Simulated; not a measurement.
**H (I4/mmm, 2 atoms in the cell): cost and accuracy of phonon frequencies**

Which level is worth its cost for the vibrations of H (I4/mmm, 2 atoms in the cell)?

Program: an electronic-structure code. Level of theory: DFT PBEsol, scalar-relativistic, plane waves, PAW, in the first sound run; inputs show where later runs differ. Results are calculated unless marked as measured.

**1. Set-up**

Symmetry: I4/mmm, No. 139, tetragonal system. The conventional cell has a = 3.383 Å, b = 3.383 Å, c = 4.117 Å, α = 90.00°, β = 90.00°, γ = 90.00°. Nearest to H lie 1 H at 0.74 Å.

**2. Rough relaxation**

A rough relaxation comes first, because large forces or stress need no tight tolerances yet.

Contents of input.yaml:

```yaml
crystal:
  lattice:
    - [-1.69153447, 1.69153447, 2.05847399]
    - [1.69153447, -1.69153447, 2.05847399]
    - [1.69153447, 1.69153447, -2.05847399]
  atoms:
    - { symbol: H, position: [0.90986229, 0.90986229, 0.0] }
    - { symbol: H, position: [0.09013771, 0.09013771, 0.0] }
kpoints:
  mp_grid: { grid: [8, 8, 8] }
hamiltonian:
  xc: pbesol
scf:
  occupations: { method: gaussian, width: 0.1 }
output:
  forces: true
  stress: true
  eigenvalues: true
relax:
  adjacent_minimum: "off"
  f_tol: 0.05
  max_steps: 80
  cell: { stress_tol: 0.5 }
```

Command:

```console
$ dft run input.yaml --threads 4 --pin off --max-ram 7168MiB --backend cpu --events-out ev --progress --plain --runs-dir out
```

Numbers of over 12 decimals in the logs are rounded to 6 here.

Output:

```text
The last accepted step is kept in <dir> (removed where the run ends without a failure and the disk answers)
Engine: dft, aarch64-unknown-linux-gnu
Pseudopotentials: kind: paw
Pseudopotential: H, paw, valence charge 1, recommended cutoff 420 eV (normal), H.paw
Functional definition: PBEsol
  exchange = pbesol_x
  correlation = pbesol_c
Crystal: 2 atoms, lattice volume = 23.560 Å³
[...]
--- Relaxed structure (2 steps of the walk, 2 accepted, 1 SCFs on fresh bases) ---
  F+E_penalty+E_count = -31.23130668 eV   max|allowed force component| = 4.364e-2 eV/Å   (the final SCF, on the basis selected at the relaxed cell)
  cell:  # Å, volume = 23.7281 Å³
    - [-1.694851, 1.694851, 2.065094]
    - [1.694851, -1.694851, 2.065094]
    - [1.694851, 1.694851, -2.065094]
  atoms:
    - { symbol: H, position: [0.908220, 0.908220, 0] }
    - { symbol: H, position: [0.091780, 0.091780, 0] }
[key lines of the parts left out:]
SCF converged after 3 iterations
Free energy (F): -31.231307 eV
Fermi energy:    -3.407915 eV
P = ⅓ Tr σ = 0.1948 GPa (1.948 kbar)
```

Run time: 1.3 s. Hardware: 4 threads of Arm Neoverse N1, shared host; peak memory 0.25 GiB; 3.5 s of CPU time.

Relaxation path:

| step | energy less that of the first step (eV) | largest force component (eV/Å) | pressure (GPa) | volume (Å³) |
| --- | --- | --- | --- | --- |
| 1 | 0.0000 | 0.6025 | 1.15 | 23.56 |
| 2 | -0.0050 | 0.0438 | 0.19 | 23.73 |
| 3* | -0.0052 | 0.0436 | 0.19 | 23.73 |

Relaxation steps marked * repeat the geometry before them on a plane-wave basis chosen anew for their cell, so energy and pressure can jump there.

Forces are held to the 16 operations that the run works with; a distortion that breaks them can't arise in this run.

| conventional cell, symmetrised | before | after | change |
| --- | --- | --- | --- |
| a (Å) | 3.383 | 3.390 | +0.2 % |
| b (Å) | 3.383 | 3.390 | +0.2 % |
| c (Å) | 4.117 | 4.130 | +0.3 % |
| volume (Å³/atom) | 11.78 | 11.86 | +0.7 % |

Final coordinates:

```cif
data_structure
_symmetry_space_group_name_H-M 'P 1'
_symmetry_Int_Tables_number 1
_cell_length_a 3.1638
_cell_length_b 3.1638
_cell_length_c 3.1638
_cell_angle_alpha 115.217
_cell_angle_beta 115.217
_cell_angle_gamma 98.505
_cell_volume 23.73
loop_
_atom_site_label
_atom_site_type_symbol
_atom_site_fract_x
_atom_site_fract_y
_atom_site_fract_z
_atom_site_occupancy
H1 H 0.90822 0.90822 0.00000 1
H2 H 0.09178 0.09178 0.00000 1
```

Numbers from this step:

| Property | Result |
| --- | --- |
| pressure | 0.1948 GPa |
| gap on the k-mesh | 8.587 eV |
| volume per atom | 11.86 Å³ |
| direct gap on mesh | 9.425 eV |

In this step the volume went from 11.78 to 11.86 Å³/atom.

**3. Bringing the structure to rest**

Harmonic phonons are second derivatives at a point where the forces vanish, and they are wanted at zero stress, so atoms and cell are relaxed first.

input.yaml, the sections that differ from step 2:

```yaml
crystal:
  lattice:
    - [-1.6948509901, 1.6948509901, 2.0650944438]
    - [1.6948509901, -1.6948509901, 2.0650944438]
    - [1.6948509901, 1.6948509901, -2.0650944438]
  atoms:
    - { symbol: H, position: [0.9082202535, 0.9082202535, 0.0] }
    - { symbol: H, position: [0.0917797465, 0.0917797465, 0.0] }
scf:
  occupations: { method: gaussian, width: 0.02 }
relax:
  adjacent_minimum: "off"
  f_tol: 0.005
  max_steps: 80
  cell: { stress_tol: 0.05 }
# kpoints, hamiltonian, output: as in step 2
```

Output:

```text
[...]
Crystal: 2 atoms, lattice volume = 23.728 Å³
Basis set: ecut = 420 eV, 471 PW (Γ), exchange–correlation on 48×48×48 points (8 copies of the dense FFT grid, shifted against one another)
Bands: 5, of which v1, the nominal top of the filled ones, is band 1 counted from 1 (0 counted from 0)
Symmetry: 16 space group operations
[...]
k-points: 59 of 512
[...]
P = ⅓ Tr σ = 0.0224 GPa (0.224 kbar)
--- Band table (eV; the first three rows and the last of 59) ---
[...]
--- Relaxed structure (9 steps of the walk, 9 accepted, 2 SCFs on fresh bases) ---
[...]
cell:  # Å, volume = 26.9043 Å³
    - [-1.754250, 1.754250, 2.185638]
    - [1.754250, -1.754250, 2.185638]
    - [1.754250, 1.754250, -2.185638]
  atoms:
    - { symbol: H, position: [0.913144, 0.913144, 0] }
    - { symbol: H, position: [0.086856, 0.086856, 0] }
[key lines of the parts left out:]
SCF converged after 5 iterations
Free energy (F): -31.232715 eV
Fermi energy:    -3.649961 eV
```

Run time: 4.3 s. Hardware: 4 threads; peak memory 0.26 GiB.

Step by step:

| step | energy less that of the first step (eV) | largest force component (eV/Å) | pressure (GPa) | volume (Å³) |
| --- | --- | --- | --- | --- |
| 1 | 0.0000 | 0.0437 | 0.19 | 23.73 |
| 2 | 0.0000 | 0.0018 | 0.11 | 23.88 |
| 3 | 0.0003 | 0.0467 | -0.01 | 24.43 |
| 4 | 0.0008 | 0.0427 | -0.05 | 25.12 |
| 5 | 0.0011 | 0.0134 | -0.03 | 25.41 |
| 6 | 0.0011 | 0.0025 | -0.01 | 25.40 |
| 7* | -0.0010 | 0.0024 | 0.06 | 25.40 |
| 8 | -0.0006 | 0.0007 | 0.04 | 25.97 |
| 9 | 0.0003 | 0.0100 | 0.02 | 26.89 |
| 10 | 0.0003 | 0.0017 | 0.00 | 26.90 |
| 11* | -0.0014 | 0.0017 | 0.02 | 26.90 |

Relaxation steps marked * repeat the geometry before them on a plane-wave basis chosen anew for their cell, so energy and pressure can jump there.

Forces are held to the 16 operations that the run works with; a distortion that breaks them can't arise in this run.

| conventional cell, symmetrised | before | after | change |
| --- | --- | --- | --- |
| a (Å) | 3.390 | 3.508 | +3.5 % |
| b (Å) | 3.390 | 3.508 | +3.5 % |
| c (Å) | 4.130 | 4.371 | +5.8 % |
| volume (Å³/atom) | 11.86 | 13.45 | +13.4 % |

The atoms that moved most (Å, as changes of fractional coordinates times the final cell):

| atom | dx | dy | dz | length |
| --- | --- | --- | --- | --- |
| H1 | 0.000 | 0.000 | 0.022 | 0.022 |
| H2 | 0.000 | 0.000 | -0.022 | 0.022 |

Final coordinates:

```cif
data_structure
_symmetry_space_group_name_H-M 'P 1'
_symmetry_Int_Tables_number 1
_cell_length_a 3.3063
_cell_length_b 3.3063
_cell_length_c 3.3063
_cell_angle_alpha 115.912
_cell_angle_beta 115.912
_cell_angle_gamma 97.240
_cell_volume 26.90
loop_
_atom_site_label
_atom_site_type_symbol
_atom_site_fract_x
_atom_site_fract_y
_atom_site_fract_z
_atom_site_occupancy
H1 H 0.91314 0.91314 0.00000 1
H2 H 0.08686 0.08686 0.00000 1
```

This step gave:

```yaml
pressure: 0.02244 GPa
gap_on_the_k_mesh: 8.865 eV
volume_per_atom: 13.45 Å³
direct_gap_on_mesh: 9.516 eV
```

In this step the volume went from 11.86 to 13.45 Å³/atom.

**4. Relaxation**

The relaxation is repeated from its end on the same settings, as a check that it has come to rest.

input.yaml, the sections that differ from step 3:

```yaml
crystal:
  lattice:
    - [-1.7542499926, 1.7542499926, 2.1856378939]
    - [1.7542499926, -1.7542499926, 2.1856378939]
    - [1.7542499926, 1.7542499926, -2.1856378939]
  atoms:
    - { symbol: H, position: [0.9131439383, 0.9131439383, 0.0] }
    - { symbol: H, position: [0.0868560617, 0.0868560617, 0.0] }
output:
  forces: true
  stress: true
  eigenvalues: true
  write_density: true
  write_potential: true
  elf: true
  volumetric_format: npy
# kpoints, hamiltonian, scf, relax: as in step 3
```

Output:

```text
[...]
Crystal: 2 atoms, lattice volume = 26.904 Å³
Basis set: ecut = 420 eV, 527 PW (Γ), exchange–correlation on 48×48×48 points (8 copies of the dense FFT grid, shifted against one another)
Bands: 5, of which v1, the nominal top of the filled ones, is band 1 counted from 1 (0 counted from 0)
Symmetry: 16 space group operations
[...]
k-points: 59 of 512
[...]
--- Band table (eV; the first three rows and the last of 59) ---
[...]
--- Relaxed structure (1 steps of the walk, 1 accepted, 1 SCFs on fresh bases) ---
[...]
cell:  # Å, volume = 26.9043 Å³
    - [-1.7542499926, 1.7542499926, 2.1856378939]
    - [1.7542499926, -1.7542499926, 2.1856378939]
    - [1.7542499926, 1.7542499926, -2.1856378939]
  atoms:
    - { symbol: H, position: [0.913144, 0.913144, 0.0] }
    - { symbol: H, position: [0.086856, 0.086856, 0.0] }
[key lines of the parts left out:]
SCF converged after 2 iterations
Free energy (F): -31.232715 eV
Fermi energy:    -3.649962 eV
P = ⅓ Tr σ = 0.0224 GPa (0.224 kbar)
```

Run time: 0.95 s. Hardware: 4 threads; peak memory 0.26 GiB.

Little changed from the start: no atom moved by 0.005 Å and no cell edge by 0.1 %.

Numbers from this step:

```yaml
pressure: 0.02245 GPa
```

In this step the volume went from 13.45 to 13.45 Å³/atom.

**5. Tight relaxation**

Phonons need a cell at rest on their own settings, so the relaxation is repeated with tight tolerances on forces and stress, using the mesh and the filling of the phonon run that follows.

input.yaml, the sections that differ from step 4:

```yaml
scf:
  occupations: { method: fixed }
output:
  forces: true
  stress: true
  eigenvalues: true
relax:
  adjacent_minimum: "off"
  f_tol: 0.001
  max_steps: 60
  cell: { stress_tol: 0.01 }
# crystal, kpoints, hamiltonian: as in step 4
```

Output:

```text
[...]
Crystal: 2 atoms, lattice volume = 26.904 Å³
Basis set: ecut = 420 eV, 527 PW (Γ), exchange–correlation on 48×48×48 points (8 copies of the dense FFT grid, shifted against one another)
Bands: 5, of which v1, the nominal top of the filled ones, is band 1 counted from 1 (0 counted from 0)
Symmetry: 16 space group operations
[...]
k-points: 59 of 512
[...]
P = ⅓ Tr σ = 0.0027 GPa (0.027 kbar)
--- Band table (eV; the first three rows and the last of 59) ---
[...]
--- Relaxed structure (9 steps of the walk, 9 accepted, 3 SCFs on fresh bases) ---
[...]
cell:  # Å, volume = 28.3419 Å³
    - [-1.778079, 1.778079, 2.241128]
    - [1.778079, -1.778079, 2.241128]
    - [1.778079, 1.778079, -2.241128]
  atoms:
    - { symbol: H, position: [0.915309, 0.915309, 0] }
    - { symbol: H, position: [0.084691, 0.084691, 0] }
[key lines of the parts left out:]
SCF converged after 7 iterations
Free energy (F): -31.232866 eV
Fermi energy:    -8.229054 eV
```

Wall time 4.4 s (4 threads); peak memory 0.26 GiB.

Step by step:

| step | energy less that of the first step (eV) | largest force component (eV/Å) | pressure (GPa) | volume (Å³) |
| --- | --- | --- | --- | --- |
| 1 | 0.0000 | 0.0017 | 0.02 | 26.90 |
| 2 | 0.0000 | 0.0001 | 0.02 | 26.94 |
| 3 | 0.0004 | 0.0047 | 0.01 | 27.43 |
| 4 | 0.0004 | 0.0005 | 0.00 | 27.44 |
| 5* | -0.0001 | 0.0007 | 0.02 | 27.44 |
| 6 | 0.0000 | 0.0000 | 0.01 | 27.60 |
| 7 | 0.0004 | 0.0017 | 0.00 | 28.01 |
| 8 | 0.0004 | 0.0001 | 0.00 | 28.02 |
| 9* | -0.0001 | 0.0001 | 0.01 | 28.02 |
| 10 | -0.0001 | 0.0000 | 0.01 | 28.10 |
| 11 | 0.0002 | 0.0006 | 0.00 | 28.34 |
| 12* | -0.0002 | 0.0006 | 0.00 | 28.34 |

Relaxation steps marked * repeat the geometry before them on a plane-wave basis chosen anew for their cell, so energy and pressure can jump there.

The run keeps the 16 symmetry operations that it works with, so distortions that break them were not tested.

| conventional cell, symmetrised | before | after | change |
| --- | --- | --- | --- |
| a (Å) | 3.508 | 3.556 | +1.4 % |
| b (Å) | 3.508 | 3.556 | +1.4 % |
| c (Å) | 4.371 | 4.482 | +2.5 % |
| volume (Å³/atom) | 13.45 | 14.17 | +5.3 % |

The relaxed structure:

```xyz
2
Lattice="-1.7781 1.7781 2.2411 1.7781 -1.7781 2.2411 1.7781 1.7781 -2.2411" Properties=species:S:1:pos:R:3 pbc="T T T"
H     0.0000    0.0000    4.1026
H     0.0000    0.0000    0.3796
```

This step gave:

```yaml
pressure: 0.002737 GPa
gap_on_the_k_mesh: 8.974 eV
volume_per_atom: 14.17 Å³
direct_gap_on_mesh: 9.556 eV
```

The largest force component left is 0.63 meV/Å and the pressure is 0.003 GPa, within the tolerances set. The cell now holds 14.17 Å³/atom.

(Continued in part 2 of 3.)

[Logs are printed without paths, hosts, clocks, repeated set-up lines and the standing remarks that a program may print on its own settings, such as how far it seeks lower states.]

[Hosts, paths, dates, database ids (printed as entryN), source tags and the programs' standing remarks are cut or masked in the printed files.]
